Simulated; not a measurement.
# Fe_C in C (Fd-3m), charge 0

Aim: the structure, spin and electronic states of Fe_C in C (Fd-3m) with charge 0. The model is a cell of 128 host atoms with 1 C taken out and 1 Fe put in.

Main program and level: unnamed code; plane-wave PAW DFT, PBEsol; relaxation and single points of a defect supercell.

### Step 1. The structure

The cell holds 128 atoms: 127 C and 1 Fe. Its edges and angles: a = 10.052 Å, b = 10.052 Å, c = 10.052 Å, α = 60.0°, β = 60.0°, γ = 60.0°. It derives from C (space group Fd-3m). Nearest the centre at fractional (0.500, 0.500, 0.500): Fe85 at 0.00 Å, C86 at 1.54 Å, C54 at 1.54 Å, C78 at 1.54 Å, C84 at 1.54 Å, C53 at 2.51 Å, C55 at 2.51 Å, C83 at 2.51 Å.

The host's dielectric constants go in as inputs: 5.87 for the electrons alone, 5.87 with the ions, from a response run on this crystal (DFPT, PBEsol) at that run's own cell.

The cell's shortest repeat is 10.1 Å.

### Step 2. Relaxing the atoms, PBEsol

Random displacements of about 0.05 Å break the site symmetry at the start, so that the relaxation can reach a distorted minimum if there is one. Forces are taken at one point at (¼, ¼, ¼).

q0.relax/input.yaml

```yaml
crystal:
  lattice:
    - [0.0, 1.77688093, 1.77688093]
    - [1.77688093, 0.0, 1.77688093]
    - [1.77688093, 1.77688093, 0.0]
  atoms:
    - { symbol: C, position: [0.0, 0.0, 0.0] }
    - { symbol: C, position: [0.25, 0.25, 0.25] }
  supercell: [4, 4, 4]
  defects: [{ substitution: { at: 84, symbol: Fe } }]
basis:
  ecutwfc: 420
  xc_grid: 2
hamiltonian:
  xc: pbesol
  pseudopotentials: { kind: paw, paw: { folder: soft_1 }, xc_functional: pbe }
kpoints:
  mp_grid: { grid: [1, 1, 1], shift: [0.25, 0.25, 0.25] }
scf:
  occupations: { method: fixed }
  max_iter: 80
output:
  forces: true
  charged_corrections: { epsilon: 5.87, static_epsilon: 5.87 }
relax:
  f_tol: 0.02
  max_steps: 80
  random_displacement: { amplitude: 0.05, seed: 3872 }
checkpoint:
  write: "../q0.relax.run"
  compress: false
  write_wavefunctions: true
  write_every: 100000
```

On the command line:

```bash
> dft run input.yaml --threads 4 --pin off --max-ram 7536MiB --backend cpu --events-out ev --progress --plain --runs-dir out
```

Numbers of over 12 decimals in the logs are rounded to 6 here.

The program printed:

```text
[... repeated set-up lines and file paths are left out, and long positions are rounded to six places ...]
Engine: dft, x86_64-unknown-linux-gnu
Pseudopotentials: kind: paw
Pseudopotential: C, paw, valence charge 4, recommended cutoff 420 eV (normal), soft_1/C.paw
Pseudopotential: Fe, paw, valence charge 16, recommended cutoff 420 eV (normal), soft_1/Fe.paw
Functional definition: PBEsol
  exchange = pbesol_x
  correlation = pbesol_c
Crystal: 128 atoms, lattice volume = 718.100 Å³
Basis set: ecut = 420 eV, 14163 PW (Γ), exchange–correlation on 144×144×144 points (8 copies of the dense FFT grid, shifted against one another)
Bands: 390, of which v1, the nominal top of the filled ones, is band 262 counted from 1 (261 counted from 0)
Symmetry: 1 space group operations
k-points: 1
Non-local potential: C, projectors of the file, l = 0: 2, l = 1: 2, l = 2: 1
Non-local potential: Fe, projectors of the file, l = 0: 3, l = 1: 2, l = 2: 3, l = 3: 1
PAW form: soft (Blöchl's): semilocal exchange-correlation on the pseudo side does not see the compensation charge
PAW frozen core: C, regenerated for the run's functional, and the local potential with it (the file was generated under x = pbe(κ = 0.804, μ = 0.219515), c = pbe(β = 0.066725))
PAW frozen core: Fe, regenerated for the run's functional, and the local potential with it (the file was generated under x = pbe(κ = 0.804, μ = 0.219515), c = pbe(β = 0.066725))
PAW one-centre angular grid: C, 110 points (default); XC on 64 Gauss nodes
PAW one-centre angular grid: Fe, 590 points (default); XC on 64 Gauss nodes
Initial density: superposition of atomic densities (chi_scale 0.1, normalization cell, long waves kept (reshape's long-wave potential 0.36 eV rms))
Initial wavefunctions: pseudopotential atomic-orbital guess
Functional: x = pbesol(κ = 0.804, μ = 0.123457), c = pbesol(β = 0.046)
SCF iter   1: F=—  HF=-35809.017384 eV  |F-HF|=—  |Δ(HF+E_count)|=         —  Δρ=1.75e-1  dr2=2.67e2  ethr=3.10e-3  ⟨swp⟩=5.0  Hψ=1313  notcnv=0  defer=125
preconditioner: auto → Resta (q_TF=auto, 2.589 Å⁻¹)  ε∞=4.4  [insulator: Δε(μ)=0.148 eV  Ē_g=17.089 eV  n_scr=180 (ndim 8)  ℏωp=31.5 eV  f_vac=0.000  ε∞_Penn≈4.4]
SCF iter   2: F=—  HF=-35788.550560 eV  |F-HF|=—  |Δ(HF+E_count)|=    2.05e1  Δρ=1.72e-1  dr2=1.94e2  ethr=3.10e-3  ⟨swp⟩=4.0  Hψ=945  notcnv=0  defer=122
SCF iter   3: F=—  HF=-35763.729249 eV  |F-HF|=—  |Δ(HF+E_count)|=    2.48e1  Δρ=7.91e-2  dr2=3.97e1  ethr=3.10e-3  ⟨swp⟩=4.0  Hψ=934  notcnv=0  defer=123
SCF iter   4: F=—  HF=-35754.786171 eV  |F-HF|=—  |Δ(HF+E_count)|=    8.94e0  Δρ=2.57e-2  dr2=5.70e0  ethr=3.10e-3  ⟨swp⟩=3.0  Hψ=664  notcnv=0  defer=126
SCF iter   5: F=—  HF=-35753.493654 eV  |F-HF|=—  |Δ(HF+E_count)|=    1.29e0  Δρ=7.72e-3  dr2=7.77e-1  ethr=1.09e-3  ⟨swp⟩=4.0  Hψ=659  notcnv=0  defer=126
SCF iter   6: F=—  HF=-35753.433420 eV  |F-HF|=—  |Δ(HF+E_count)|=   6.02e-2  Δρ=3.40e-3  dr2=4.56e-2  ethr=1.48e-4  ⟨swp⟩=4.0  Hψ=383  notcnv=0  defer=126
SCF iter   7: F=—  HF=-35753.434425 eV  |F-HF|=—  |Δ(HF+E_count)|=   1.01e-3  Δρ=4.75e-4  dr2=2.90e-3  ethr=8.71e-6  ⟨swp⟩=3.0  Hψ=666  notcnv=0  defer=126
SCF iter   8: F=—  HF=-35753.433304 eV  |F-HF|=—  |Δ(HF+E_count)|=   1.12e-3  Δρ=1.66e-4  dr2=5.25e-4  ethr=5.53e-7  ⟨swp⟩=2.0  Hψ=386  notcnv=0  defer=126
SCF iter   9: F=—  HF=-35753.433209 eV  |F-HF|=—  |Δ(HF+E_count)|=   9.49e-5  Δρ=6.09e-5  dr2=5.77e-5  ethr=1.00e-7  ⟨swp⟩=2.0  Hψ=376  notcnv=0  defer=126
SCF iter  10: F=-35753.433194 eV  HF=-35753.433196 eV  |F-HF|=1.76e-6  |Δ(HF+E_count)|=   1.33e-5  Δρ=1.90e-5  dr2=1.93e-6  ethr=1.91e-9  ⟨swp⟩=5.0  Hψ=1093  notcnv=0
SCF 1 converged in 10 iterations: F = -35753.433194 eV  dr2 = 1.93e-6
  greatest PAW one-centre occupation: 1.004 electrons in one spin orbital (limit 2), on the Fe atom at site 84 (counted from 0), in its partial waves of l = 1
relax step   1: F+E_penalty+E_count = -35753.43319448 eV  Δ(F+E_penalty+E_count) = +0.000e0 eV  max|allowed force component| = 9.444e0 eV/Å  Δτ_max = 0.0000 Å  (10 SCF iters, dr2 threshold 1.00e-5 eV, accepted)
[... the SCF cycles and remarks between the steps are left out from here to the last step ...]
relax step   2: F+E_penalty+E_count = -35763.20963696 eV  Δ(F+E_penalty+E_count) = -9.776e0 eV  max|allowed force component| = 4.967e0 eV/Å  Δτ_max = 0.1000 Å  (7 SCF iters, dr2 threshold 1.00e-4 eV, accepted)
relax step   3: F+E_penalty+E_count = -35766.04210809 eV  Δ(F+E_penalty+E_count) = -2.832e0 eV  max|allowed force component| = 2.714e-1 eV/Å  Δτ_max = 0.1513 Å  (7 SCF iters, dr2 threshold 1.00e-4 eV, accepted)
relax step   4: F+E_penalty+E_count = -35766.05646736 eV  Δ(F+E_penalty+E_count) = -1.436e-2 eV  max|allowed force component| = 4.517e-2 eV/Å  Δτ_max = 0.0109 Å  (6 SCF iters, dr2 threshold 4.60e-6 eV, accepted)
relax step   5: F+E_penalty+E_count = -35766.05605445 eV  Δ(F+E_penalty+E_count) = +4.129e-4 eV  max|allowed force component| = 1.036e-1 eV/Å  Δτ_max = 0.0075 Å  (6 SCF iters, rejected (line search))
SCF iter   1: F=—  HF=-35766.057901 eV  |F-HF|=—  |Δ(HF+E_count)|=         —  Δρ=4.89e-4  dr2=7.45e-4  ethr=1.21e-6  ⟨swp⟩=5.0  Hψ=743  notcnv=0  defer=126
SCF iter   2: F=—  HF=-35766.057730 eV  |F-HF|=—  |Δ(HF+E_count)|=   1.71e-4  Δρ=2.27e-4  dr2=1.14e-4  ethr=1.42e-7  ⟨swp⟩=2.0  Hψ=660  notcnv=0  defer=120
SCF iter   3: F=—  HF=-35766.057753 eV  |F-HF|=—  |Δ(HF+E_count)|=   2.30e-5  Δρ=6.90e-5  dr2=2.07e-5  ethr=2.18e-8  ⟨swp⟩=2.0  Hψ=533  notcnv=0  defer=120
SCF iter   4: F=—  HF=-35766.057039 eV  |F-HF|=—  |Δ(HF+E_count)|=   7.15e-4  Δρ=1.23e-4  dr2=1.02e-4  ethr=3.95e-9  ⟨swp⟩=3.0  Hψ=552  notcnv=0  defer=119
SCF iter   5: F=—  HF=-35766.057028 eV  |F-HF|=—  |Δ(HF+E_count)|=   1.08e-5  Δρ=6.91e-6  dr2=2.24e-7  ethr=3.95e-9  ⟨swp⟩=3.0  Hψ=550  notcnv=0  defer=119
SCF iter   6: F=-35766.057028 eV  HF=-35766.057028 eV  |F-HF|=6.69e-10  |Δ(HF+E_count)|=    0.00e0  Δρ=1.38e-6  dr2=8.28e-9  ethr=1.91e-11  ⟨swp⟩=5.0  Hψ=974  notcnv=0
SCF 6 converged in 6 iterations: F = -35766.057028 eV  dr2 = 8.28e-9
relax step   6: F+E_penalty+E_count = -35766.05702774 eV  Δ(F+E_penalty+E_count) = -5.604e-4 eV  max|allowed force component| = 9.021e-3 eV/Å  Δτ_max = 0.0022 Å  (6 SCF iters, accepted)
NSCF: frozen V_eff on 1 k-points
the band table was solved once a step of the walk had ended and its energy, with any forces and stress, was formed, with the checks that follow a solve (1813 applications of the Hamiltonian). They found nothing against the state; [...]
SCF converged after 6 iterations
Free energy (F): -35766.057028 eV
Harris-Foulkes:  -35766.057028 eV  (|F-HF|=6.69e-10)
Internal energy: -35766.057028 eV  (E = F + TS)
E sigma→0 (E₀):  -35766.057028 eV
Fermi energy:    14.322854 eV
--- Per-component energies (eV) ---
  E_band       = 2087.394864
  E_kinetic    = 11815.957351
  E_local      = -10288.076015  (includes V_loc(G=0)·N_el)
  E_nonlocal   = 3221.006184
  E_hartree    = 3149.018284
  E_xc         = -6147.855752
  E_vxc        = -7623.006113  (∫ρ·V_xc dr)
  E_paw        = -13564.778048  (= ΣΔE_a)
  E_vpaw       = -1336.525974  (= ΣTr[D̂ρ^β])
  E_aug_tail   = 0.001522  (compensation charges beyond the density's cutoff)
  E_ewald      = -23954.189517
  E_core_change = 2.858964  (= ΣΔE_core)
  E_smearing   = -0.000000  (= −TS)
  E_closure    = 0.000000  (closes the sum)
  Σ components = -35766.057028   (vs F -35766.057028, Δ=0.00e0)
--- Forces (eV/Å), atoms counted from 1 ---
  atom   1  C      0.00039514    -0.00108498    -0.00041687
  atom   2  C      0.00052740     0.00043152     0.00012253
  [... 50 atoms left out ...]
  atom  53  C      0.00170163    -0.00174090    -0.00169904
  atom  54  C     -0.00352075    -0.00149436    -0.00368999
  atom  55  C      0.00228771     0.00169092     0.00174686
  [... 5 atoms left out ...]
  atom  61  C      0.00092395    -0.00152154     0.00213797
  [... 16 atoms left out ...]
  atom  78  C      0.00023852     0.00902059     0.00174838
  atom  79  C     -0.00408875     0.00087800    -0.00116339
  [... 4 atoms left out ...]
  atom  84  C     -0.00504886    -0.00110892     0.00255639
  atom  85  Fe    -0.00366835     0.00818566     0.00255956
  atom  86  C      0.00836738    -0.00706496     0.00091088
  atom  87  C      0.00000772     0.00136340    -0.00039512
  [... 41 atoms left out ...]
  max |Σ_I F_I| component: 6.24e-6 eV/Å
--- Band table (eV) ---
  k-point 0: bands = ["-71.2082", "-37.5894", "-37.5883", "-37.5846", [... 382 left out ...] "24.5226", "24.5227", "24.6878", "24.6879"]
--- Relaxed structure (6 steps of the walk, 5 accepted, 0 SCFs on fresh bases) ---
  F+E_penalty+E_count = -35766.05702774 eV   max|allowed force component| = 9.021e-3 eV/Å
  atoms:
    - { symbol: C, position: [0.000218, 3.542481882157984e-6, -0.000548] }
    - { symbol: C, position: [0.062758, 0.062548, 0.061994] }
    [... 50 atoms left out ...]
    - { symbol: C, position: [0.246452, 0.500420, 0.499869] }
    - { symbol: C, position: [0.289584, 0.570317, 0.569754] }
    - { symbol: C, position: [0.246903, 0.500276, 0.752288] }
    [... 5 atoms left out ...]
    - { symbol: C, position: [0.246900, 0.752843, 0.499724] }
    [... 16 atoms left out ...]
    - { symbol: C, position: [0.570470, 0.289438, 0.569716] }
    - { symbol: C, position: [0.500470, 0.246726, 0.752279] }
    [... 4 atoms left out ...]
    - { symbol: C, position: [0.570485, 0.570301, 0.288866] }
    - { symbol: Fe, position: [0.499834, 0.499713, 0.499126] }
    - { symbol: C, position: [0.570236, 0.569960, 0.569441] }
    - { symbol: C, position: [0.500768, 0.500553, 0.752088] }
    [... 41 atoms left out ...]
```

Run time: 2 min. Hardware: 4 threads of Intel Xeon Platinum 8259CL at 2.50GHz (Skylake/Cascade Lake), shared host; peak memory 2 GiB.

Step by step:

```
step  energy less that of the first step (eV)  largest force component (eV/Å)
   1                                   0.0000                          9.4440
   2                                  -9.7764                          4.9673
   3                                 -12.6089                          0.2714
   4                                 -12.6233                          0.0452
   5                                 -12.6229                          0.1036
   6                                 -12.6238                          0.0090
```

Relaxation step 5 was tried and not accepted.

The atoms that moved most (Å, from the sites as typed, ahead of the random displacement, the mean shift of all atoms taken out):

```csv
atom,dx,dy,dz,length
C54,0.111,-0.109,-0.109,0.190
C84,-0.109,-0.109,0.110,0.190
C78,-0.109,0.110,-0.109,0.190
C86,0.106,0.106,0.106,0.184
C77,-0.024,0.006,-0.024,0.035
C83,-0.024,-0.024,0.006,0.035
C53,0.006,-0.024,-0.024,0.035
C117,0.007,0.022,0.022,0.033
```

The largest force component ends at 0.0090 eV/Å, within the tolerance of 0.02 eV/Å. The energy fell by 12.62 eV, counted from the randomly displaced start.

Neighbours of Fe85 at the end:

```
atom  distance (Å)
 C54         1.726
 C84         1.726
 C78         1.726
 C86         1.731
 C53         2.540
 C83         2.540
 C77         2.540
 C61         2.543
 C55         2.544
 C91         2.544
 C79         2.544
C115         2.544
C109         2.544
 C93         2.551
 C87         2.552
C117         2.552
```

[end of part 1 of 2]

[Logs are printed without paths, hosts, clocks, repeated set-up lines and the standing remarks that a program may print on its own settings, such as how far it seeks lower states.]

[Hosts, paths, dates, database ids (printed as entryN), source tags and the programs' standing remarks are cut or masked in the printed files.]

[A defect's name tells the site on which it was built; relaxed atoms can leave that site.]

[For some hosts the program warned that the k-mesh of the response run may be too coarse for force constants and the static dielectric constant; such warnings are not shown here.]
